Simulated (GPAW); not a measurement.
# Cost against accuracy in the optics of BN

How far do the settings move the optical read-outs of BN? The cell comes from an older database entry, whose edges can differ from later determinations, mostly by under a per cent.

Calculated with GPAW 26.7.0; DFT, PBE, plane-wave PAW (GPAW data sets), scalar-relativistic, RPA, optical limit.

Most raw output is cut from this account.

The database entry behind the starting cell has ideal inner coordinates that were not refined, so it need not match the best structure at ambient conditions.

### Step 1. The structure

It takes space group P6_3mc (No. 186, hexagonal). The conventional cell has a = 2.536 Å, b = 2.536 Å, c = 4.199 Å, α = 90.00°, β = 90.00°, γ = 120.00°. Nearest to N lie 4 B at 1.56 to 1.57 Å. Nearest to B lie 4 N at 1.56 to 1.57 Å. Farther neighbours and most contacts between anions are not listed.

Structure file:

```xyz
4
Lattice="2.5360 0.0000 0.0000 -1.2680 2.1962 0.0000 0.0000 0.0000 4.1990" Properties=species:S:1:pos:R:3 pbc="T T T"
N     0.0000    1.4642    3.6741
N     1.2680    0.7321    1.5746
B     0.0000    1.4642    2.0995
B     1.2680    0.7321    0.0000
```

### Step 2. Bands for the response

At the fixed density, many empty bands are solved on the mesh of the response, since the spectrum sums over them.

This step: DFT, PBE, plane-wave PAW (GPAW data sets), scalar-relativistic, bands at fixed density (GPAW 26.7.0).

The input, nscf.py:

```python
from ase.dft.bandgap import bandgap
from gpaw import GPAW, FermiDirac

calc = GPAW('gs.gpw').fixed_density(kpts={'size': (15, 15, 8), 'gamma': True}, nbands=30, convergence={'bands': 24},
                                    occupations=FermiDirac(0.001), txt='nscf.txt')
print('gap (eV)', bandgap(calc, output=None)[0])
print('direct gap (eV)', bandgap(calc, direct=True, output=None)[0])
print('top band over the Fermi level (eV)', min(calc.get_eigenvalues(kpt=k)[23] for k in range(len(calc.get_ibz_k_points()))) - calc.get_fermi_level())
calc.write('full.gpw', mode='all')
```

Started as:

```console
$ OMP_NUM_THREADS=1 python nscf.py
```

Run time: 59 s. Hardware: 1 thread of Arm Neoverse V1, shared host; peak memory 0.23 GiB.

Numbers from this step:

```
gap on the k-mesh      : 5.188 eV
direct gap on the mesh : 8.331 eV
```

### Step 3. Dielectric function, RPA

Transitions between filled and empty bands, summed over the zone, give the optical response, so mesh, band count and broadening shape it.

The induced potential is part of this response.

This step: DFT, PBE, plane-wave PAW (GPAW data sets), scalar-relativistic, RPA, optical limit (GPAW 26.7.0).

The input, df.py:

```python
from gpaw.response.df import DielectricFunction

df = DielectricFunction('full.gpw', frequencies={'type': 'nonlinear', 'domega0': 0.03, 'omega2': 8},
                        ecut=70,
                        eta=0.12,
                        nbands=24,
                        txt='df.txt')
for direction in ['x', 'z']:
    df.get_dielectric_function(xc='RPA', direction=direction, filename=f'df_{direction}.csv')
```

Started as:

```console
$ OMP_NUM_THREADS=1 python df.py
```

Run time: 9.1 s. Hardware: 1 thread; peak memory 0.23 GiB.

This step gave:

* electronic dielectric constant ε∞, mean over x, y and z (by symmetry where fewer were run): 4.500
* main peak of Im epsilon, first axis: 11.27 eV

The Im ε has structure finer than the step of the table below, so its rows give means over 0.5 eV, whole bins alone (the curve runs from 0 to 14.0 eV). Peaks (eV: height): E ∥ x 11.25: 14.2; E ∥ z 10.31: 12.7, 10.95: 12.8, 12.02: 9.94, 13.77: 8.92.

Values under the direct gap are tails of Lorentzian lines. Im ε against photon energy; means over each step:

```tsv
photon energy (eV)	E ∥ x	E ∥ z
0.5	0.00255	0.00292
1.0	0.00515	0.00591
1.5	0.00786	0.00904
2.0	0.0108	0.0124
2.5	0.0139	0.0161
3.0	0.0174	0.0203
3.5	0.0214	0.0250
4.0	0.0260	0.0307
4.5	0.0314	0.0375
5.0	0.0380	0.0460
5.5	0.0463	0.0569
6.0	0.0569	0.0716
6.5	0.0711	0.0923
7.0	0.0911	0.124
7.5	0.122	0.178
8.0	0.179	0.303
8.5	0.389	1.05
9.0	0.930	2.94
9.5	2.06	5.73
10.0	4.20	8.65
10.5	10.0	11.8
11.0	12.0	12.1
11.5	12.7	9.12
12.0	10.6	8.75
12.5	9.45	6.57
13.0	7.54	8.12
13.5	7.20	7.91
```

### Step 4. Scissors of 0.25 eV

The gap is opened by hand; the transitions move up and the static response falls.

df.py, as its differences from that of step 3:

```diff
@@ -6,2 +6,3 @@
                         nbands=24,
+                        eshift=0.25,
                         txt='df.txt')
```

Started as:

```console
$ OMP_NUM_THREADS=1 python df.py
```

Elapsed: 9.1 s, on 1 thread; peak memory 0.23 GiB.

Numbers from this step:

| Item | Value |
| --- | --- |
| electronic dielectric constant ε∞, mean over x, y and z (by symmetry where fewer were run) | 4.435 |
| main peak of Im epsilon, first axis | 11.53 eV |

The runs together, line E ∥ x. The Im ε, E ∥ x by photon energy; read off at these points:

```tsv
photon energy (eV)	base run	scissors of 0.25 eV
0.00	0	0
0.50	0.00254	0.00239
1.00	0.00514	0.00483
1.50	0.00786	0.00738
2.00	0.0107	0.0101
2.50	0.0139	0.0130
3.00	0.0174	0.0162
3.50	0.0213	0.0199
4.00	0.0259	0.0241
4.50	0.0314	0.0290
5.00	0.0380	0.0350
5.50	0.0462	0.0423
6.00	0.0568	0.0515
6.50	0.0709	0.0636
7.00	0.0907	0.0802
7.50	0.121	0.104
8.00	0.175	0.144
8.50	0.376	0.233
9.00	0.917	0.601
9.50	1.92	1.33
10.00	3.77	3.07
10.50	10.3	6.86
11.00	11.4	11.6
11.25	14.1	11.3
11.50	12.4	14.0
12.00	10.5	11.4
12.50	9.63	10.5
13.00	7.64	8.03
13.50	7.06	7.20
```

ε∞ goes from 4.50 to 4.43 and the main peak goes from 11.3 to 11.5 eV, at about the same cost with the bands' step included (this step alone took 9.1 s, against 9.1 s).

### Step 5. Scissors of 0.5 eV

df.py, as its differences from that of step 4:

```diff
@@ -6,3 +6,3 @@
                         nbands=24,
-                        eshift=0.25,
+                        eshift=0.5,
                         txt='df.txt')
```

Started as:

```console
$ OMP_NUM_THREADS=1 python df.py
```

The job ended after 9.3 s (1 thread; peak memory 0.23 GiB).

Numbers from this step:

- electronic dielectric constant ε∞, mean over x, y and z (by symmetry where fewer were run): 4.372
- main peak of Im epsilon, first axis: 11.78 eV

The runs together, line E ∥ x. Table of Im ε, E ∥ x by photon energy; read off at these points:

```tsv
photon energy (eV)	base run	scissors of 0.5 eV
0.00	0	0
0.50	0.00254	0.00225
1.00	0.00514	0.00455
1.50	0.00786	0.00694
2.00	0.0107	0.00947
2.50	0.0139	0.0122
3.00	0.0174	0.0152
3.50	0.0213	0.0186
4.00	0.0259	0.0224
4.50	0.0314	0.0269
5.00	0.0380	0.0323
5.50	0.0462	0.0388
6.00	0.0568	0.0470
6.50	0.0709	0.0575
7.00	0.0907	0.0716
7.50	0.121	0.0914
8.00	0.175	0.122
8.50	0.376	0.176
9.00	0.917	0.377
9.50	1.92	0.916
10.00	3.77	1.92
10.50	10.3	3.77
11.00	11.4	10.3
11.25	14.1	11.6
11.50	12.4	11.4
11.79	11.0	14.2
12.00	10.5	12.4
12.50	9.63	10.5
13.00	7.64	9.66
13.50	7.06	7.63
```

ε∞ goes from 4.50 to 4.37 and the main peak goes from 11.3 to 11.8 eV, at about the same cost with the bands' step included (this step alone took 9.3 s, against 9.1 s).

### Step 6. Scissors of 0.75 eV

df.py, as its differences from that of step 5:

```diff
@@ -6,3 +6,3 @@
                         nbands=24,
-                        eshift=0.5,
+                        eshift=0.75,
                         txt='df.txt')
```

Started as:

```console
$ OMP_NUM_THREADS=1 python df.py
```

Wall time 9.2 s (1 thread); peak memory 0.23 GiB.

Read-outs, printed or worked out from the files:

| Item | Value |
| --- | --- |
| electronic dielectric constant ε∞, mean over x, y and z (by symmetry where fewer were run) | 4.312 |
| main peak of Im epsilon, first axis | 12.02 eV |

The runs together, line E ∥ x. The Im ε, E ∥ x by photon energy; read off at these points:

```tsv
photon energy (eV)	base run	scissors of 0.75 eV
0.00	0	0
0.50	0.00254	0.00212
1.00	0.00514	0.00429
1.50	0.00786	0.00653
2.00	0.0107	0.00891
2.50	0.0139	0.0115
3.00	0.0174	0.0143
3.50	0.0213	0.0174
4.00	0.0259	0.0209
4.50	0.0314	0.0251
5.00	0.0380	0.0299
5.50	0.0462	0.0358
6.00	0.0568	0.0430
6.50	0.0709	0.0522
7.00	0.0907	0.0643
7.50	0.121	0.0808
8.00	0.175	0.105
8.50	0.376	0.144
9.00	0.917	0.234
9.50	1.92	0.602
10.00	3.77	1.33
10.50	10.3	3.06
11.00	11.4	6.85
11.25	14.1	10.3
11.50	12.4	11.6
12.00	10.5	14.0
12.50	9.63	11.4
13.00	7.64	10.5
13.50	7.06	8.05
```

ε∞ goes from 4.50 to 4.31 and the main peak goes from 11.3 to 12.0 eV, at about the same cost with the bands' step included (this step alone took 9.2 s, against 9.1 s).

### Step 7. Scissors of 1 eV

A scissors shift moves all empty bands up rigidly, as a cheap stand-in for the quasiparticle correction.

df.py, as its differences from that of step 6:

```diff
@@ -6,3 +6,3 @@
                         nbands=24,
-                        eshift=0.75,
+                        eshift=1,
                         txt='df.txt')
```

Started as:

```console
$ OMP_NUM_THREADS=1 python df.py
```

The job ended after 9.4 s (1 thread; peak memory 0.23 GiB).

Read-outs, printed or worked out from the files:

* electronic dielectric constant ε∞, mean over x, y and z (by symmetry where fewer were run): 4.253
* main peak of Im epsilon, first axis: 12.27 eV

The runs together, line E ∥ x. Im ε, E ∥ x against photon energy; read off at these points:

```tsv
photon energy (eV)	base run	scissors of 1 eV
0.00	0	0
0.50	0.00254	0.00200
1.00	0.00514	0.00405
1.50	0.00786	0.00616
2.00	0.0107	0.00839
2.50	0.0139	0.0108
3.00	0.0174	0.0134
3.50	0.0213	0.0163
4.00	0.0259	0.0196
4.50	0.0314	0.0234
5.00	0.0380	0.0278
5.50	0.0462	0.0331
6.00	0.0568	0.0395
6.50	0.0709	0.0477
7.00	0.0907	0.0581
7.50	0.121	0.0721
8.00	0.175	0.0919
8.50	0.376	0.122
9.00	0.917	0.176
9.50	1.92	0.378
10.00	3.77	0.919
10.50	10.3	1.93
11.00	11.4	3.78
11.25	14.1	6.86
11.50	12.4	10.3
12.00	10.5	11.4
12.26	10.4	14.2
12.50	9.63	12.4
13.00	7.64	10.5
13.50	7.06	9.63
```

ε∞ goes from 4.50 to 4.25 and the main peak goes from 11.3 to 12.3 eV, at about the same cost with the bands' step included (this step alone took 9.4 s, against 9.1 s).

### Step 8. Scissors of 1.5 eV

df.py, as its differences from that of step 7:

```diff
@@ -6,3 +6,3 @@
                         nbands=24,
-                        eshift=1,
+                        eshift=1.5,
                         txt='df.txt')
```

Started as:

```console
$ OMP_NUM_THREADS=1 python df.py
```

It took 9.2 s on 1 thread; peak memory 0.23 GiB.

Numbers from this step:

| Item | Value |
| --- | --- |
| electronic dielectric constant ε∞, mean over x, y and z (by symmetry where fewer were run) | 4.143 |
| main peak of Im epsilon, first axis | 12.77 eV |

The Im ε, E ∥ x has structure finer than the step of the table below, so its rows give means over 0.5 eV, whole bins alone (the curve runs from 0 to 14.0 eV). Peaks (eV: height): base run 11.25: 14.2; scissors of 1.5 eV 12.75: 14.1.

The runs together, line E ∥ x. Im ε, E ∥ x against photon energy; means over each step:

```tsv
photon energy (eV)	base run	scissors of 1.5 eV
0.5	0.00255	0.00179
1.0	0.00515	0.00362
1.5	0.00786	0.00550
2.0	0.0108	0.00748
2.5	0.0139	0.00959
3.0	0.0174	0.0119
3.5	0.0214	0.0144
4.0	0.0260	0.0172
4.5	0.0314	0.0204
5.0	0.0380	0.0242
5.5	0.0463	0.0285
6.0	0.0569	0.0338
6.5	0.0711	0.0402
7.0	0.0911	0.0483
7.5	0.122	0.0588
8.0	0.179	0.0729
8.5	0.389	0.0929
9.0	0.930	0.124
9.5	2.06	0.181
10.0	4.20	0.391
10.5	10.0	0.931
11.0	12.0	2.07
11.5	12.7	4.22
12.0	10.6	10.0
12.5	9.45	12.1
13.0	7.54	12.7
13.5	7.20	10.6
```

ε∞ goes from 4.50 to 4.14 and the main peak goes from 11.3 to 12.8 eV, at about the same cost with the bands' step included (this step alone took 9.2 s, against 9.1 s).

### Step 9. The ladder

Times include the step that made the bands; memory is that of the last step alone.

Times are for 1 thread of Arm Neoverse V1, shared host. The series side by side:

```tsv
no.	run	electronic dielectric constant ε∞, mean over x, y and z (by symmetry where fewer were run)	main peak of Im epsilon, first axis (eV)	time	memory (GiB)
1	dielectric function, RPA	4.500	11.27	68 s	0.23
2	scissors of 0.25 eV	4.435	11.53	68 s	0.23
3	scissors of 0.5 eV	4.372	11.78	68 s	0.23
4	scissors of 0.75 eV	4.312	12.02	68 s	0.23
5	scissors of 1 eV	4.253	12.27	68 s	0.23
6	scissors of 1.5 eV	4.143	12.77	68 s	0.23
```

### Step 10. Summary of results

| Item | Value |
| --- | --- |
| electronic dielectric constant ε∞, mean over x, y and z (by symmetry where fewer were run) (RPA) | 4.50 |
| main peak of Im epsilon, first axis | 11.3 eV |

In words: ε∞ moves most in “scissors of 1.5 eV” (-8 %), “scissors of 1 eV” (-5 %) and “scissors of 0.75 eV” (-4 %). On the mesh the gap is 5.19 eV and the least direct gap 8.33 eV, so on this mesh the band edges lie at different points. Across the runs of step 9 the electronic dielectric constant ε∞, mean over x, y and z (by symmetry where fewer were run) runs from 4.14 (scissors of 1.5 eV) to 4.50 (dielectric function, RPA). Excitons and phonon-assisted transitions are missing; PBE gaps are as a rule too small, which pulls the onset down and ε∞ up. The sum runs over mesh points, so small or evenly spaced maxima can still be ripples of the mesh.

[Machine, clock and banner lines and Python warnings are left out of the logs.]

[Logs are printed without paths, hosts, clocks, repeated set-up lines and the standing remarks that a program may print on its own settings, such as how far it seeks lower states.]

[Hosts, paths, dates, database ids (printed as entryN), source tags and the programs' standing remarks are cut or masked in the printed files.]
